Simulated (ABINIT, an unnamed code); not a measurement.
# MgO (P6_3/mmc): changed settings of a GW run in ABINIT

Aim: change inputs of a GW run on MgO (P6_3/mmc) and see what moves.

Main program and level: ABINIT 10.8.3; LDA and many-body steps on it, plane waves.

Most raw output is cut from this account.

**1. The starting structure**

Symmetry: P6_3/mmc, No. 194, hexagonal system. The conventional cell has a = 3.486 Å, b = 3.486 Å, c = 4.178 Å, α = 90.00°, β = 90.00°, γ = 120.00°. Mg has 5 O at 2.01 to 2.09 Å nearest. Nearest to O lie 5 Mg at 2.01 to 2.09 Å. Farther neighbours and most contacts between anions are not listed.

As a file:

```cif
data_structure
_symmetry_space_group_name_H-M 'P6_3/mmc'
_symmetry_Int_Tables_number 194
_cell_length_a 3.4864
_cell_length_b 3.4864
_cell_length_c 4.1780
_cell_angle_alpha 90.000
_cell_angle_beta 90.000
_cell_angle_gamma 120.000
_cell_volume 43.98
loop_
_atom_site_label
_atom_site_type_symbol
_atom_site_symmetry_multiplicity
_atom_site_Wyckoff_symbol
_atom_site_fract_x
_atom_site_fract_y
_atom_site_fract_z
_atom_site_occupancy
Mg1 Mg 2 c 0.66667 0.33333 0.75000 1
O1 O 2 d 0.66667 0.33333 0.25000 1
```

The cell and positions are those that the Materials Project relaxed with its own functionals (PBE, PBE+U or r2SCAN), kept fixed. This is not the form that MgO usually takes at ambient conditions.

**2. Screening, 3×3×4 mesh, 45 bands, screening to 114.3 eV**

This step: ABINIT 10.8.3; RPA screening on LDA, plane waves, norm-conserving pseudopotentials.

The RPA dielectric matrix is built and inverted for each q.

run.abi

```
acell 3*1.0 Angstrom
rprim 
  3.486377862706 0.000000000024 0.000000000000
  -1.743188931373 3.019291796283 0.000000000000
  0.000000000000 0.000000000000 4.178041220000
ntypat 2
znucl 12 8
natom 4
typat 1 1 2 2
xred 
  0.666666666667 0.333333333333 0.750000000000
  0.333333333333 0.666666666667 0.250000000000
  0.666666666667 0.333333333333 0.250000000000
  0.333333333333 0.666666666667 0.750000000000
pp_dirpath "pseudos"
pseudos "Mg.upf, O.upf"
ecut 38
ngkpt 3 3 4
nshiftk 1
shiftk 0 0 0
kptopt 1
chksymbreak 0
istwfk *1
occopt 1
irdwfk 1
optdriver 3
nband 45
ecuteps 4.2
inclvkb 2
awtr 1
symchi 1
indata_prefix "in"
outdata_prefix "out"
tmpdata_prefix "tmp"
```

Run with:

```sh
> OMP_NUM_THREADS=1 mpirun -n 4 abinit run.abi > log
```

Run time: 9.5 s. Hardware: 4 MPI ranks of Arm Neoverse V1, shared host; peak memory 0.58 GiB.

Numbers from this step:

- ε∞ with local fields, on this mesh, along the program's q direction: 2.981
- the same without local fields: 3.188
- plasma frequency: 31.67 eV
- plane waves in the screening matrix: 109

Local fields lower ε∞ by 6 %. On a Γ-centred mesh this coarse the value itself is usually too large, while a short band sum pulls it down.

**3. Base**

The self-energy is evaluated for the states that the input lists, and the levels follow from it, in one-shot runs by the linearised quasiparticle equation.

This step: G0W0 on LDA, plane waves, norm-conserving pseudopotentials.

Edit run.abi of step 2 so:

```diff
@@ -25,8 +25,15 @@
 irdwfk 1
-optdriver 3
+optdriver 4
 nband 45
+gwcalctyp 0
+ecutsigx 38
+symsigma 1
+nkptgw 1
+kptgw 
+  0.0000000000 0.0000000000 0.0000000000
+bdgw 
+  14 18
 ecuteps 4.2
-inclvkb 2
-awtr 1
-symchi 1
+irdscr 1
+ppmodel 1
 indata_prefix "in"
```

Wall time 2.7 s (4 MPI ranks); peak memory 0.15 GiB.

This step gave:

```yaml
g0w0_gap_on_the_points_computed: 5.529 eV
starting_gap_on_the_mesh: 3.366 eV
k_of_the_valence_top: 0, 0, 0
k_of_the_conduction_bottom: 0, 0, 0
z_at_the_valence_top: 0.804
z_at_the_conduction_bottom: 0.859
least_direct_g0w0_gap_on_the_computed_points: 5.529 eV
```

The gap on the mesh goes from 3.37 eV to 5.53 eV, a correction of +2.16 eV.

**4. Smaller part of the screening matrix**

Edit run.abi of step 3 so:

```diff
@@ -35,3 +35,3 @@
   14 18
-ecuteps 4.2
+ecuteps 1.1
 irdscr 1
```

It took 2.4 s on 4 MPI ranks; peak memory 0.14 GiB.

This step gave:

| Quantity | Value |
| --- | --- |
| G0W0 gap on the points computed | 5.961 eV |
| starting gap on the mesh | 3.366 eV |
| k of the valence top | 0, 0, 0 |
| k of the conduction bottom | 0, 0, 0 |
| Z at the valence top | 0.84 |
| Z at the conduction bottom | 0.869 |
| least direct G0W0 gap on the computed points | 5.961 eV |

**5. Contour deformation on a plasmon-pole file**

Edit run.abi of step 4 so:

```diff
@@ -27,3 +27,3 @@
 nband 45
-gwcalctyp 0
+gwcalctyp 2
 ecutsigx 38
@@ -35,5 +35,4 @@
   14 18
-ecuteps 1.1
+ecuteps 4.2
 irdscr 1
-ppmodel 1
 indata_prefix "in"
```

Run time: 2.2 s. Hardware: 4 MPI ranks; peak memory 0.14 GiB.

The run stopped with an error after 2.2 s.

The fault put into this input: contour deformation on a plasmon-pole file.

**6. Side by side**

Times are wall times on 4 MPI ranks of Arm Neoverse V1, shared host, good to a factor of about two. A run's time includes the screening step that it read.

```tsv
run	mesh	bands	screening cutoff (eV)	DFT gap (eV)	gap on the mesh (eV)	direct (eV)	ε∞ used	time
base	3×3×4	45	114.3	3.366	5.529	5.529	2.98	12 s
smaller part of the screening matrix	3×3×4	45	29.9	3.366	5.961	5.961	2.98	12 s
```

**7. What came out**

```yaml
base: 5.529 eV
smaller_part_of_the_screening_matrix: 5.961 eV
known_limits: not at the basis limit; coarse k mesh
```

In words: Smaller part of the screening matrix: +0.432 eV against base (keys changed: ecuteps). Bands and cutoff are finite, so the gap is not at the basis limit. The miss can reach some tenths of an eV and take either sign; the mesh is an error of its own. In the G0W0 runs levels were corrected at 1 k point alone, so a gap called «on the mesh» is the least over those, and an edge elsewhere would be missed. The 3×3×4 mesh is coarse for this cell, which bears on the long-range parts of exchange and screening.

[Paths, hosts, dates, memory and timing lines, banners, echoed tables and standing remarks are left out of the program output.]

[Logs are printed without paths, hosts, clocks, repeated set-up lines and the standing remarks that a program may print on its own settings, such as how far it seeks lower states.]

[Runs of the session that timed out or met a known fault of the program may be left out.]

[Hosts, paths, dates, database ids (printed as entryN), source tags and the programs' standing remarks are cut or masked in the printed files.]

[G0W0 gaps are taken among the corrected bands and points alone; a level outside them can change the order at an edge.]

[Where the unnamed code stands beside ABINIT at settings called matched, ABINIT's density can come from a denser mesh and the files from another edition; pairs whose starting gaps differed by over 0.03 eV were left out, so agreement reads better than it is.]
